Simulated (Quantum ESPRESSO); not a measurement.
# LiBr (Fm-3m): phonons by level of theory, part 2 of 4

How much do the vibrations of LiBr (Fm-3m) move from one level of theory to another?

Quantum ESPRESSO 7.5; DFT LDA, scalar-relativistic, plane waves, PseudoDojo norm-conserving pseudopotentials.

So far. Step 2 (A probe with smearing): A gap of 4.6 eV opens on this mesh, so the crystal is taken as an insulator; the start stands at -2.8 GPa. Step 4 (Self-consistent run for the response): The cell stands at -0.01 GPa, close enough for phonons.

## Step 5: Zone-centre response

At q = 0 one unit cell holds all displacements; symmetry groups them into irreducible representations that are solved one by one. The response to a field gives ε∞ and the Born charges, which polar modes need.

The input, ph.in:

```
phonons
&INPUTPH
  prefix = 'x'
  outdir = './tmp'
  fildyn = 'g.dyn'
  tr2_ph = 1.0d-18
  epsil  = .true.
/
0.000000000000 0.000000000000 0.000000000000
```

Run with:

```
OMP_NUM_THREADS=1 mpirun -n 4 ph.x -nk 4 -in ph.in > ph.out
```

The log of the run:

```text
[banners, grids, parts of the stress and lines that vanish by symmetry left out]
[banner, memory and clock lines left out]
Program PHONON v.7.5

     ./tmp/x.save/

     IMPORTANT: XC functional enforced from input :
     Exchange-correlation= PW
                           (   1   4   0   0   0   0   0)
     Any further DFT definition will be discarded
     Please, verify this is what you really want

     G-vector sticks info

     Reading collected, re-writing distributed wavefunctions in ./tmp/

     Number and degeneracy of irreps per q-point
       N         xq(1)         xq(2)         xq(3)   N irreps
       1   0.000000000   0.000000000   0.000000000       2
        3   3

     Calculation of q =    0.0000000   0.0000000   0.0000000

     phonons

     bravais-lattice index     =            0
     lattice parameter (alat)  =       7.0955  a.u.
     unit-cell volume          =     252.6052 (a.u.)^3
     number of atoms/cell      =            2
     number of atomic types    =            2
     kinetic-energy cut-off    =      74.0000  Ry
     charge density cut-off    =     296.0000  Ry
     convergence threshold     =      1.0E-18
     beta                      =       0.7000
     number of iterations used =            4
     Exchange-correlation= PW
                           (   1   4   0   0   0   0   0)

     celldm(1)=    7.09555  celldm(2)=    0.00000  celldm(3)=    0.00000
     celldm(4)=    0.00000  celldm(5)=    0.00000  celldm(6)=    0.00000

     crystal axes: (cart. coord. in units of alat)
               a(1) = (  0.0000  0.7071  0.7071 )
               a(2) = (  0.7071  0.0000  0.7071 )
               a(3) = (  0.7071  0.7071  0.0000 )

     reciprocal axes: (cart. coord. in units 2 pi/alat)
               b(1) = ( -0.7071  0.7071  0.7071 )
               b(2) = (  0.7071 -0.7071  0.7071 )
               b(3) = (  0.7071  0.7071 -0.7071 )

     Atoms inside the unit cell:

     Cartesian axes

     site n.  atom      mass           positions (alat units)
        1  Li      6.9400   tau(    1) = (    0.00000    0.00000    0.00000  )
        2  Br     79.9040   tau(    2) = (    0.70711    0.70711    0.70711  )

     Computing dynamical matrix for
                    q = (   0.0000000   0.0000000   0.0000000 )

     49 Sym.Ops. (with q -> -q+G )

     G cutoff =  377.4883  (  21595 G-vectors)     FFT grid: ( 40, 40, 40)
     number of k points=    16
                       cart. coord. in units 2pi/alat
        k(    1) = (   0.0000000   0.0000000   0.0000000), wk =   0.0092593
        k(    2) = (   0.1178511   0.1178511  -0.1178511), wk =   0.0740741
        k(    3) = (   0.2357023   0.2357023  -0.2357023), wk =   0.0740741
        [... further k-points left out ...]

     PseudoPot. # 1 for Li read from file:
     ./pseudo/Li.upf
     Pseudo is Norm-conserving, Zval =  3.0
     Using radial grid of 1944 points,  4 beta functions with:
                l(1) =   0
                l(2) =   0
                l(3) =   1
                l(4) =   1

     PseudoPot. # 2 for Br read from file:
     ./pseudo/Br.upf
     Pseudo is Norm-conserving + core correction, Zval =  7.0
     Using radial grid of 1084 points,  6 beta functions with:
                l(1) =   0
                l(2) =   0
                l(3) =   1
                l(4) =   1
                l(5) =   2
                l(6) =   2

     Mode symmetry, O_h (m-3m)  point group:

     Electric field:
     Dielectric constant
     Born effective charges as d Force / d E

     Atomic displacements:
     There are    2 irreducible representations

     Representation     1      3 modes -  To be done

     Representation     2      3 modes -  To be done

     Alpha used in Ewald sum =   2.8000

     Electric Fields Calculation

      iter #   1   av.it.:   6.2
      thresh= 1.000E-02 alpha_mix =  0.700 |ddv_scf|^2 =  1.719E-07

      iter #   2   av.it.:  10.6
      thresh= 4.147E-05 alpha_mix =  0.700 |ddv_scf|^2 =  1.158E-08

      iter #   3   av.it.:  10.6
      thresh= 1.076E-05 alpha_mix =  0.700 |ddv_scf|^2 =  6.670E-11

      iter #   4   av.it.:  11.0
      thresh= 8.167E-07 alpha_mix =  0.700 |ddv_scf|^2 =  6.172E-13

      iter #   5   av.it.:  10.7
      thresh= 7.856E-08 alpha_mix =  0.700 |ddv_scf|^2 =  2.707E-15

      iter #   6   av.it.:  11.2
      thresh= 5.203E-09 alpha_mix =  0.700 |ddv_scf|^2 =  1.943E-17

      iter #   7   av.it.:  11.4
      thresh= 4.408E-10 alpha_mix =  0.700 |ddv_scf|^2 =  4.838E-20

     End of electric fields calculation

          Dielectric constant in cartesian axis

          (       3.731972232       0.000000000      -0.000000000 )
          (      -0.000000000       3.731972232      -0.000000000 )
          (      -0.000000000      -0.000000000       3.731972232 )

          Effective charges (d Force / dE) in cartesian axis without acoustic sum rule applied (asr)

           atom    1  Li    Mean Z*:        1.21438
      Ex  (        1.21438       -0.00000        0.00000 )
      Ey  (       -0.00000        1.21438       -0.00000 )
      Ez  (        0.00000       -0.00000        1.21438 )
           atom    2  Br    Mean Z*:       -1.23061
      Ex  (       -1.23061       -0.00000       -0.00000 )
      Ey  (       -0.00000       -1.23061       -0.00000 )
      Ez  (       -0.00000       -0.00000       -1.23061 )

          Effective charges Sum: Mean:       -0.01623
             -0.01623       -0.00000       -0.00000
             -0.00000       -0.01623       -0.00000
             -0.00000       -0.00000       -0.01623

          Effective charges (d Force / dE) in cartesian axis with asr applied:
           atom    1  Li    Mean Z*:        1.22249
      E*x (        1.22249       -0.00000        0.00000 )
      E*y (       -0.00000        1.22249        0.00000 )
      E*z (        0.00000        0.00000        1.22249 )
           atom    2  Br    Mean Z*:       -1.22249
      E*x (       -1.22249        0.00000       -0.00000 )
      E*y (        0.00000       -1.22249       -0.00000 )
      E*z (       -0.00000       -0.00000       -1.22249 )

     Representation #   1 modes #   1   2   3

     Self-consistent Calculation

      iter #   1   av.it.:   6.4
      thresh= 1.000E-02 alpha_mix =  0.700 |ddv_scf|^2 =  1.390E-07

      iter #   2   av.it.:  11.4
      thresh= 3.728E-05 alpha_mix =  0.700 |ddv_scf|^2 =  7.130E-09

      iter #   3   av.it.:  11.3
      thresh= 8.444E-06 alpha_mix =  0.700 |ddv_scf|^2 =  1.801E-10

      iter #   4   av.it.:  11.1
      thresh= 1.342E-06 alpha_mix =  0.700 |ddv_scf|^2 =  2.827E-13

      iter #   5   av.it.:  11.5
      thresh= 5.317E-08 alpha_mix =  0.700 |ddv_scf|^2 =  1.495E-15

      iter #   6   av.it.:  11.1
      thresh= 3.867E-09 alpha_mix =  0.700 |ddv_scf|^2 =  1.870E-17

      iter #   7   av.it.:  11.5
      thresh= 4.324E-10 alpha_mix =  0.700 |ddv_scf|^2 =  5.602E-20

     End of self-consistent calculation

     Convergence has been achieved

     Representation #   2 modes #   4   5   6

     Self-consistent Calculation

      iter #   1   av.it.:   5.7
      thresh= 1.000E-02 alpha_mix =  0.700 |ddv_scf|^2 =  8.640E-08

      iter #   2   av.it.:  11.3
      thresh= 2.939E-05 alpha_mix =  0.700 |ddv_scf|^2 =  2.502E-09

      iter #   3   av.it.:  11.9
      thresh= 5.002E-06 alpha_mix =  0.700 |ddv_scf|^2 =  1.418E-10

      iter #   4   av.it.:  11.7
      thresh= 1.191E-06 alpha_mix =  0.700 |ddv_scf|^2 =  1.007E-12

      iter #   5   av.it.:  11.9
      thresh= 1.004E-07 alpha_mix =  0.700 |ddv_scf|^2 =  4.416E-15

      iter #   6   av.it.:  11.4
      thresh= 6.645E-09 alpha_mix =  0.700 |ddv_scf|^2 =  8.047E-18

      iter #   7   av.it.:  11.6
      thresh= 2.837E-10 alpha_mix =  0.700 |ddv_scf|^2 =  1.236E-19

     End of self-consistent calculation

     Convergence has been achieved

     Number of q in the star =    1
     List of q in the star:
          1   0.000000000   0.000000000   0.000000000

          Dielectric constant in cartesian axis

          (       3.731972232       0.000000000      -0.000000000 )
          (      -0.000000000       3.731972232      -0.000000000 )
          (      -0.000000000      -0.000000000       3.731972232 )

          Effective charges (d Force / dE) in cartesian axis without acoustic sum rule applied (asr)

           atom    1  Li    Mean Z*:        1.21438
      Ex  (        1.21438       -0.00000        0.00000 )
      Ey  (       -0.00000        1.21438       -0.00000 )
      Ez  (        0.00000       -0.00000        1.21438 )
           atom    2  Br    Mean Z*:       -1.23061
      Ex  (       -1.23061       -0.00000       -0.00000 )
      Ey  (       -0.00000       -1.23061       -0.00000 )
      Ez  (       -0.00000       -0.00000       -1.23061 )

          Effective charges Sum: Mean:       -0.01623
             -0.01623       -0.00000       -0.00000
             -0.00000       -0.01623       -0.00000
             -0.00000       -0.00000       -0.01623

          Effective charges (d Force / dE) in cartesian axis with asr applied:
           atom    1  Li    Mean Z*:        1.22249
      E*x (        1.22249       -0.00000        0.00000 )
      E*y (       -0.00000        1.22249        0.00000 )
      E*z (        0.00000        0.00000        1.22249 )
           atom    2  Br    Mean Z*:       -1.22249
      E*x (       -1.22249        0.00000       -0.00000 )
      E*y (        0.00000       -1.22249       -0.00000 )
      E*z (       -0.00000       -0.00000       -1.22249 )

     Diagonalizing the dynamical matrix

     q = (    0.000000000   0.000000000   0.000000000 )

 **************************************************************************
     freq (    1) =       0.016747 [THz] =       0.558618 [cm-1]
     freq (    2) =       0.016747 [THz] =       0.558618 [cm-1]
     freq (    3) =       0.016747 [THz] =       0.558618 [cm-1]
     freq (    4) =       5.874455 [THz] =     195.950738 [cm-1]
     freq (    5) =       5.874455 [THz] =     195.950738 [cm-1]
     freq (    6) =       5.874455 [THz] =     195.950738 [cm-1]
 **************************************************************************

     Mode symmetry, O_h (m-3m)  point group:

     freq (   1-   3) =          0.6  [cm-1]   --> T_1u G_15  G_4- I
     freq (   4-   6) =        196.0  [cm-1]   --> T_1u G_15  G_4- I
```

It took 69 s on 4 MPI ranks of Intel Xeon at 2.50GHz (Skylake/Cascade Lake), shared host; 4.5 min of CPU time.

Numbers from this step:

* miss of the charge sum rule: 0.01623 e
* largest acoustic frequency at the zone centre before the sum rule: 0.56 cm⁻¹
* highest optical zone-centre mode (no LO-TO term): 195.9 cm⁻¹
* lowest optical zone-centre mode: 195.9 cm⁻¹
* mean high-frequency dielectric constant: 3.732
* largest Born charge in size (third of the trace): 1.231 e

Born charge (rows field, columns displacement), before the sum rule (e), principal values of the symmetric part by kind of site:

```csv
atom,atoms with these values,low,middle,high,mean
Li1,1,1.21,1.21,1.21,1.21
Br2,1,-1.23,-1.23,-1.23,-1.23
```

In full for Br2:

```
-1.23  0.00  0.00
 0.00 -1.23  0.00
 0.00  0.00 -1.23
```

High-frequency dielectric tensor:

```
3.73 0.00 0.00
0.00 3.73 0.00
0.00 0.00 3.73
```

The acoustic modes at Γ come out as far as 0.6 cm⁻¹ from zero, where they should vanish, a small numerical error; the Born charges miss their sum rule by 0.016 e, which is good.

## Step 6: Modes with the sum rule

A rigid shift of the crystal must cost nothing, but grids and finite bases break this; the acoustic sum rule is imposed before the matrix is diagonalised again. With Born charges the intensities follow, and the static dielectric tensor.

The input, dynmat.in:

```
&INPUT
  fildyn = 'g.dyn'
  asr    = 'simple'
  fileig = 'dynmat.eig'
  lperm  = .true.
/
```

Run with:

```
dynmat.x -in dynmat.in > dynmat.out
```

The log of the run:

```text
[banner, memory and clock lines left out]
Program DYNMAT v.7.5

     Reading Dynamical Matrix from file g.dyn
     ...Force constants read
     ...epsilon and Z* read
     A direction for q was not specified:TO-LO splitting will be absent

     Polarizability (A^3 units)
     multiply by 0.523380 for Clausius-Mossotti correction
         8.137897   -0.000000   -0.000000
         0.000000    8.137897   -0.000000
        -0.000000   -0.000000    8.137897

     IR activities are in (D/A)^2/amu units

# mode   [cm-1]    [THz]      IR
    1     -0.00   -0.0000    0.0000
    2     -0.00   -0.0000    0.0000
    3      0.00    0.0000    0.0000
    4    195.94    5.8741    5.3997
    5    195.94    5.8741    5.3997
    6    195.94    5.8741    5.3997

Electronic dielectric permittivity tensor (relative, adimensional)
         3.731972   -0.000000   -0.000000
         0.000000    3.731972   -0.000000
        -0.000000   -0.000000    3.731972

 ... with zone-center polar mode contributions
        11.745653    0.000000    0.000000
         0.000000   11.745653   -0.000000
         0.000000   -0.000000   11.745653
```

Wall time 0.75 s (1 thread).

This step gave:

```
mean static dielectric constant : 11.75
```

Unit eigenvectors of the mass-weighted matrix after the sum rule; no LO-TO term. Modes at Γ, with each element's share of the kinetic energy:

```csv
mode,frequency (cm⁻¹),symmetry,Li %,Br %
1,0.0,acoustic,8,92
2,0.0,acoustic,8,92
3,0.0,acoustic,8,92
4,195.9,T1u,92,8
5,195.9,T1u,92,8
6,195.9,T1u,92,8
```

Displacements in mode 4 (195.9 cm⁻¹), the largest set to 1:
```
Li1  0.00  0.00  1.00
Br2  0.00  0.00 -0.09
```

Degenerate modes summed, no LO-TO term. Lines of the infrared spectrum (strongest = 100):

```csv
position (cm⁻¹),lines merged,label,"IR intensity, relative"
196,3,T1u,100
```

Static dielectric tensor (ions relaxed, fixed cell):

```
11.75  0.00  0.00
 0.00 11.75  0.00
 0.00  0.00 11.75
```

The rule moves no optical mode by more than 0.1 cm⁻¹.

## Step 7: The LO-TO splitting (1 0 0)

A longitudinal polar mode sets up a macroscopic field that stiffens it; the term hangs on the direction from which q goes to zero.

The input, dynmat.in:

```
&INPUT
  fildyn = 'g.dyn'
  asr    = 'simple'
  fileig = 'dynmat.eig'
  q(1)   = 1.0
  q(2)   = 0.0
  q(3)   = 0.0
/
```

Run with:

```
dynmat.x -in dynmat.in > dynmat.out
```

The log of the run:

```text
[banner, memory and clock lines left out]
Program DYNMAT v.7.5

     Reading Dynamical Matrix from file g.dyn
     ...Force constants read
     ...epsilon and Z* read

     Polarizability (A^3 units)
     multiply by 0.523380 for Clausius-Mossotti correction
         8.137897   -0.000000   -0.000000
         0.000000    8.137897   -0.000000
        -0.000000   -0.000000    8.137897

     IR activities are in (D/A)^2/amu units

# mode   [cm-1]    [THz]      IR
    1     -0.00   -0.0000    0.0000
    2      0.00    0.0000    0.0000
    3      0.00    0.0000    0.0000
    4    195.94    5.8741    5.3997
    5    195.94    5.8741    5.3997
    6    347.61   10.4211    5.3997
```

Run time: 0.73 s. Hardware: 1 thread.

Read from the output:

```yaml
highest_mode_moved_by_the_lo_to_term: 347.6 cm⁻¹
```

Zone-centre frequencies as printed; negative means imaginary. Modes:

```csv
mode,frequency (cm⁻¹)
1,0
2,0
3,0
4,195.9
5,195.9
6,347.6
```

The field moves one mode, from 196 to 348 cm⁻¹; the others stay.

## Step 8: Relaxing the cell and atoms, PBE, PseudoDojo NC

Each level has its own equilibrium cell, and frequencies belong to that cell.

The potential files change with the level, under the same file names as before.

This step: DFT PBE, scalar-relativistic, plane waves, PseudoDojo norm-conserving pseudopotentials (Quantum ESPRESSO 7.5).

The input, relax.in:

```
&CONTROL
  calculation   = 'vc-relax'
  prefix        = 'x'
  outdir        = './tmp'
  pseudo_dir    = './pseudo'
  tprnfor       = .true.
  tstress       = .true.
  forc_conv_thr = 2.0d-05
  etot_conv_thr = 1.0d-07
  nstep         = 40
/
&SYSTEM
  ibrav       = 0
  nat         = 2
  ntyp        = 2
  ecutwfc     = 89
  occupations = 'fixed'
  nbnd        = 7
/
&ELECTRONS
  conv_thr         = 1.0d-11
  mixing_beta      = 0.7
  electron_maxstep = 100
/
&IONS
/
&CELL
  press_conv_thr = 0.2
/
ATOMIC_SPECIES
 Li      6.9400  Li.upf
 Br     79.9040  Br.upf
CELL_PARAMETERS angstrom
     0.000000000    2.655045218    2.655045218
     2.655045218    0.000000000    2.655045218
     2.655045218    2.655045218    0.000000000
ATOMIC_POSITIONS crystal
 Li     0.000000000   0.000000000   0.000000000
 Br     0.500000000   0.500000000   0.500000000
K_POINTS automatic
 6 6 6 0 0 0
```

Run with:

```
OMP_NUM_THREADS=1 mpirun -n 4 pw.x -nk 4 -in relax.in > relax.out
```

The log of the run:

```text
[banners, grids, parts of the stress and lines that vanish by symmetry left out]
[banner, memory and clock lines left out]
Program PWSCF v.7.5

[...]
kinetic-energy cutoff     =      89.0000  Ry
     charge density cutoff     =     356.0000  Ry
     scf convergence threshold =      1.0E-11
[...]
energy convergence thresh.=      1.0E-07
     force convergence thresh. =      2.0E-05
     press convergence thresh. =      2.0E-01
     Exchange-correlation= PBE
                           (   1   4   3   4   0   0   0)
[...]
48 Sym. Ops., with inversion, found
[...]
number of k points=    16
[...]
End of self-consistent calculation
[...]
highest occupied, lowest unoccupied level (ev):     2.9984    8.4402
!    total energy              =     -46.09905028 Ry
[...]
convergence has been achieved in   8 iterations
[...]
kinetic-energy cutoff     =      89.0000  Ry
     charge density cutoff     =     356.0000  Ry
     scf convergence threshold =      1.0E-13
[...]
press convergence thresh. =      2.0E-01
     Exchange-correlation= PBE
                           (   1   4   3   4   0   0   0)
[...]
48 Sym. Ops., with inversion, found
[...]
number of k points=    16
[...]
End of self-consistent calculation
[...]
highest occupied, lowest unoccupied level (ev):     1.9713    6.8870
!    total energy              =     -46.10239029 Ry
[...]
convergence has been achieved in  11 iterations
[...]
atom    1 type  1   force =     0.00000000   -0.00000000   -0.00000000
     atom    2 type  2   force =    -0.00000000    0.00000000    0.00000000
     Total force =     0.000000     Total SCF correction =     0.000000
[...]
total   stress  (Ry/bohr**3)                   (kbar)     P=       -0.01
[...]
XML data file, charge density, pseudopotentials, collected wavefunctions
```

Elapsed: 50 s, on 4 MPI ranks.

Step by step:

```csv
step,energy less that of the first step (eV),largest force (eV/Å),pressure (GPa),volume (Å³)
1,0.0000,0.0000,3.65,37.43
2,-0.0143,0.0000,2.92,38.13
3,-0.0267,0.0000,2.18,38.91
4,-0.0392,0.0000,1.19,40.10
5,-0.0453,0.0000,0.12,41.64
6,-0.0454,0.0000,0.01,41.82
7,-0.0454,0.0000,0.00,41.84
8,-0.0454,0.0000,0.00,41.84
```

```csv
"conventional cell, symmetrised",before,after,change
a (Å),5.310,5.511,+3.8 %
b (Å),5.310,5.511,+3.8 %
c (Å),5.310,5.511,+3.8 %
volume (Å³/atom),18.72,20.92,+11.8 %
```

The relaxed structure:

```
Li Br
1.0
     0.00000    2.75531    2.75531
     2.75531    0.00000    2.75531
     2.75531    2.75531    0.00000
Li Br
1 1
Direct
  0.00000 0.00000 0.00000
  0.50000 0.50000 0.50000
```

This step gave:

| Item | Value |
| --- | --- |
| volume per atom | 20.92 Å³ |
| pressure | -0.001 GPa |
| gap on the k-mesh | 4.916 eV |

The volume changes by +11.8 % from the cell with which this run began.

## Step 9: Self-consistent run for the response, PBE, PseudoDojo NC

The input, scf.in:

```
&CONTROL
  calculation = 'scf'
  prefix      = 'x'
  outdir      = './tmp'
  pseudo_dir  = './pseudo'
  tprnfor     = .true.
  tstress     = .true.
/
&SYSTEM
  ibrav       = 0
  nat         = 2
  ntyp        = 2
  ecutwfc     = 74.0
  occupations = 'fixed'
  nbnd        = 7
/
&ELECTRONS
  conv_thr         = 1.0d-12
  mixing_beta      = 0.7
  electron_maxstep = 100
/
ATOMIC_SPECIES
 Li      6.9400  Li.upf
 Br     79.9040  Br.upf
CELL_PARAMETERS angstrom
     0.000000000    2.755310504    2.755310504
     2.755310504    0.000000000    2.755310504
     2.755310504    2.755310504    0.000000000
ATOMIC_POSITIONS crystal
 Li     0.000000000   0.000000000   0.000000000
 Br     0.500000000   0.500000000   0.500000000
K_POINTS automatic
 6 6 6 0 0 0
```

Run with:

```
OMP_NUM_THREADS=1 mpirun -n 4 pw.x -nk 4 -in scf.in > scf.out
```

The log of the run:

```text
[banners, grids, parts of the stress and lines that vanish by symmetry left out]
[banner, memory and clock lines left out]
Program PWSCF v.7.5

[...]
kinetic-energy cutoff     =      74.0000  Ry
     charge density cutoff     =     296.0000  Ry
     scf convergence threshold =      1.0E-12
[...]
Exchange-correlation= PBE
                           (   1   4   3   4   0   0   0)
[...]
48 Sym. Ops., with inversion, found
[...]
number of k points=    16
[...]
End of self-consistent calculation
[...]
highest occupied, lowest unoccupied level (ev):     1.9713    6.8872
!    total energy              =     -46.10237674 Ry
[...]
convergence has been achieved in   9 iterations
[...]
atom    1 type  1   force =     0.00000000    0.00000000   -0.00000000
     atom    2 type  2   force =     0.00000000    0.00000000   -0.00000000
     Total force =     0.000000     Total SCF correction =     0.000000
[...]
total   stress  (Ry/bohr**3)                   (kbar)     P=       -0.06
[...]
XML data file, charge density, pseudopotentials, collected wavefunctions
```

Run time: 8.5 s. Hardware: 4 MPI ranks.

Read from the output:

| Quantity | Value |
| --- | --- |
| pressure | -0.006000 GPa |

(Continued in part 3 of 4.)

[Host names and launcher messages were left out of these logs when they were recorded.]

[Logs are printed without paths, hosts, clocks, repeated set-up lines and the standing remarks that a program may print on its own settings, such as how far it seeks lower states.]

[Hosts, paths, dates, database ids (printed as entryN), source tags and the programs' standing remarks are cut or masked in the printed files.]
